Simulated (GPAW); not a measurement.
## A GW chain in GPAW: YOF (P4/nmm)

Wanted: ground state, empty states, screening and self-energy for YOF (P4/nmm).

Main program and level: GPAW 26.7.0; LDA and many-body steps on it, plane waves.

This is a report of a sequence of runs, with most program output left out.

### Step 1. Set-up

It takes space group P4/nmm (No. 129, tetragonal). Conventional cell: a = 3.832 Å, b = 3.832 Å, c = 5.447 Å, α = 90.00°, β = 90.00°, γ = 90.00°. Y has 4 O at 2.24 Å and 4 F at 2.48 Å nearest. Nearest to O lie 4 Y at 2.24 Å. F has 4 Y at 2.48 Å nearest. Farther neighbours and most contacts between anions are not listed.

As a file:

```cif
data_structure
_symmetry_space_group_name_H-M 'P 1'
_symmetry_Int_Tables_number 1
_cell_length_a 3.8323
_cell_length_b 3.8323
_cell_length_c 5.4467
_cell_angle_alpha 90.000
_cell_angle_beta 90.000
_cell_angle_gamma 90.000
_cell_volume 79.99
loop_
_atom_site_label
_atom_site_type_symbol
_atom_site_fract_x
_atom_site_fract_y
_atom_site_fract_z
_atom_site_occupancy
Y1 Y 0.50000 0.00000 0.71148 1
Y2 Y 0.00000 0.50000 0.28852 1
O3 O 0.00000 0.00000 0.50000 1
O4 O 0.50000 0.50000 0.50000 1
F5 F 0.50000 0.50000 0.00000 1
F6 F 0.00000 0.00000 0.00000 1
```

The cell and positions are those that the Materials Project relaxed with its own functionals (PBE, PBE+U or r2SCAN), kept fixed.

### Step 2. Ground state

This step: GPAW 26.7.0; DFT, LDA, plane waves, PAW.

The ground-state density comes first.

The input, run.py:

```python
import json
import numpy as np
from gpaw.mpi import world
from ase import Atoms
from gpaw import GPAW, PW, FermiDirac

atoms = Atoms(['Y', 'Y', 'O', 'O', 'F', 'F'],
    cell=[[3.8322689500, 0.0000000000, 0.0000000000],
      [0.0000000000, 3.8322689500, 0.0000000000],
      [0.0000000000, 0.0000000000, 5.4466587800]],
    scaled_positions=[[0.5000000000, 0.0000000000, 0.7114755200],
      [0.0000000000, 0.5000000000, 0.2885244800],
      [0.0000000000, 0.0000000000, 0.5000000000],
      [0.5000000000, 0.5000000000, 0.5000000000],
      [0.5000000000, 0.5000000000, 0.0000000000],
      [0.0000000000, 0.0000000000, 0.0000000000]],
    pbc=(True, True, True))
calc = GPAW(mode=PW(600),
    xc='LDA',
    kpts={'size': (6, 6, 4), 'gamma': True},
    occupations=FermiDirac(0.001),
    nbands=-9,
    convergence={'density': 1e-6, 'bands': -3},
    maxiter=100,
    txt='gs.txt')
atoms.calc = calc
res = {'energy': atoms.get_potential_energy()}
kpts = calc.get_ibz_k_points()
res['kpts'] = kpts
res['eigenvalues'] = [calc.get_eigenvalues(kpt=k) for k in range(len(kpts))]
res['n_electrons'] = calc.get_number_of_electrons()
calc.write('gs.gpw')

if world.rank == 0:
    with open('result.json', 'w') as f:
        json.dump(res, f, default=lambda x: x.tolist())
```

Started as:

```console
$ mpirun -n 4 gpaw python run.py
```

It took 21 s on 4 MPI ranks of Arm Neoverse V1, shared host; peak memory 0.82 GiB.

This step gave:

- total energy: -50.8695 eV
- gap: 4.833 eV
- k of the valence top: 0.1667, 0.1667, 0.5
- k of the conduction bottom: 0, 0, 0
- least direct gap: 5.055 eV

The gap is indirect, with the least direct gap 0.22 eV higher.

### Step 3. Empty states on the mesh, 4×4×2 mesh, 279 bands

The sums over transitions need many empty states on a uniform mesh; this step solves for them.

The input, run.py:

```python
import json
import numpy as np
from gpaw.mpi import world
from gpaw import GPAW

calc = GPAW('gs.gpw').fixed_density(kpts={'size': (4, 4, 2), 'gamma': True},
    parallel={'domain': 1, 'band': 1},
    txt='nscf.txt')
calc.diagonalize_full_hamiltonian(nbands=279)
calc.write('full.gpw', mode='all')
res = {}
kpts = calc.get_ibz_k_points()
res['kpts'] = kpts
res['eigenvalues'] = [calc.get_eigenvalues(kpt=k) for k in range(len(kpts))]
res['n_electrons'] = calc.get_number_of_electrons()

if world.rank == 0:
    with open('result.json', 'w') as f:
        json.dump(res, f, default=lambda x: x.tolist())
```

Started as:

```console
$ mpirun -n 4 gpaw python run.py
```

The job ended after 70 s (4 MPI ranks; peak memory 3.1 GiB).

This step gave:

```
gap                                                           : 4.799 eV
k of the valence top                                          : 0.25, 0.25, 0.5
k of the conduction bottom                                    : 0, 0, 0
least direct gap                                              : 5.055 eV
k points computed                                             : 12
lowest point of the top converged band, above the valence top : 115.5284 eV
```

On this mesh the gap is 4.799 eV.

### Step 4. Screening and self-energy, 4×4×2 mesh, 125 bands, screening to 78 eV

G0W0 replaces the xc potential by the self-energy, built once from these orbitals. Only a window of levels is corrected, while the sums run over the empty bands that the input names.

This step: G0W0 on LDA, plane waves, PAW.

The input, run.py:

```python
import json
import numpy as np
from gpaw.mpi import world
from gpaw.response.g0w0 import G0W0

gw = G0W0('full.gpw',
    filename='gw',
    kpts=[0, 5],
    bands=(22, 26),
    ecut=78,
    nbands=125,
    integrate_gamma='WS',
    ppa=True)
gw.calculate()
res = {mode: {k: v for k, v in r.items() if k != 'sigma_eskwn'}
       for mode, r in gw.all_results.items()}

if world.rank == 0:
    with open('result.json', 'w') as f:
        json.dump(res, f, default=lambda x: x.tolist())
```

Started as:

```console
$ mpirun -n 4 gpaw python run.py
```

Elapsed: 60 s, on 4 MPI ranks; peak memory 1.7 GiB; 4 min of CPU time.

Numbers from this step:

- G0W0 gap on the points computed: 6.470 eV
- least direct G0W0 gap on the computed points: 6.751 eV
- Z at the valence top: 0.7987
- Z at the conduction bottom: 0.8656
- starting gap on the mesh: 4.799 eV
- k of the valence top: 0.25, 0.25, 0.5
- k of the conduction bottom: 0, 0, 0

The gap on the mesh goes from 4.80 eV to 6.47 eV, a correction of +1.67 eV. The start differs from the 4.83 eV found before because the two sample other k points.

Limits: finite bands, cutoff and mesh; no spin-orbit coupling; coarse k mesh. v1 is the top filled band, c1 the lowest empty one. The levels before and after the correction (eV, zero at the valence-band top of each column):

```tsv
	conduction bottom	valence top
Kohn-Sham	4.80	0.00
G0W0	6.47	0.00
```

```tsv
	level	energy (eV)
Kohn-Sham	Γ v2-v1	-0.255
Kohn-Sham	Γ c1	4.799
Kohn-Sham	Γ c2	5.530
Kohn-Sham	(0.25 0.25 0.5) v2	-1.443
Kohn-Sham	(0.25 0.25 0.5) v1	0.000
Kohn-Sham	(0.25 0.25 0.5) c1	5.381
Kohn-Sham	(0.25 0.25 0.5) c2	6.039
G0W0	Γ v2-v1	-0.281
G0W0	Γ c1	6.470
G0W0	Γ c2	7.883
G0W0	(0.25 0.25 0.5) v2	-1.686
G0W0	(0.25 0.25 0.5) v1	0.000
G0W0	(0.25 0.25 0.5) c1	7.693
G0W0	(0.25 0.25 0.5) c2	8.609
```

### Step 5. Where the time went

Times are wall times on 4 MPI ranks of Arm Neoverse V1, shared host, good to a factor of about two.

```tsv
step	time	share	memory (GiB)
ground state	21 s	14 %	0.82
empty states on the mesh	70 s	46 %	3.1
screening and self-energy	60 s	40 %	1.7
```

### Step 6. Summary of results

| Property | Result |
| --- | --- |
| LDA gap | 4.83 eV, indirect |
| G0W0 gap on the mesh | 6.47 eV |
| GW settings | 4×4×2 mesh, 125 bands, screening to 78 eV, Godby-Needs plasmon pole |
| known limits | not at the basis limit; no spin-orbit coupling; coarse k mesh |

In words: G0W0 moves the gap on the mesh from 4.80 eV to 6.47 eV (+1.67 eV), with Z of 0.80 and 0.87 at the edges. Only 2 of the mesh's irreducible points were corrected, so a valley elsewhere could overtake. Bands and cutoff are finite, so the gap is not at the basis limit. The miss can reach some tenths of an eV and take either sign; the mesh is an error of its own. These stock PAW sets were not made for GW. In the G0W0 run levels were corrected at 2 k points alone, so a gap called «on the mesh» is the least over those, and an edge elsewhere would be missed. The 4×4×2 mesh is coarse for this cell, which bears on the long-range parts of exchange and screening. The many-body steps are scalar-relativistic: spin-orbit coupling is not in them.

[Paths, hosts, dates, memory and timing lines, banners, echoed tables and standing remarks are left out of the program output.]

[Logs are printed without paths, hosts, clocks, repeated set-up lines and the standing remarks that a program may print on its own settings, such as how far it seeks lower states.]

[Runs of the session that timed out or met a known fault of the program may be left out.]

[Hosts, paths, dates, database ids (printed as entryN), source tags and the programs' standing remarks are cut or masked in the printed files.]
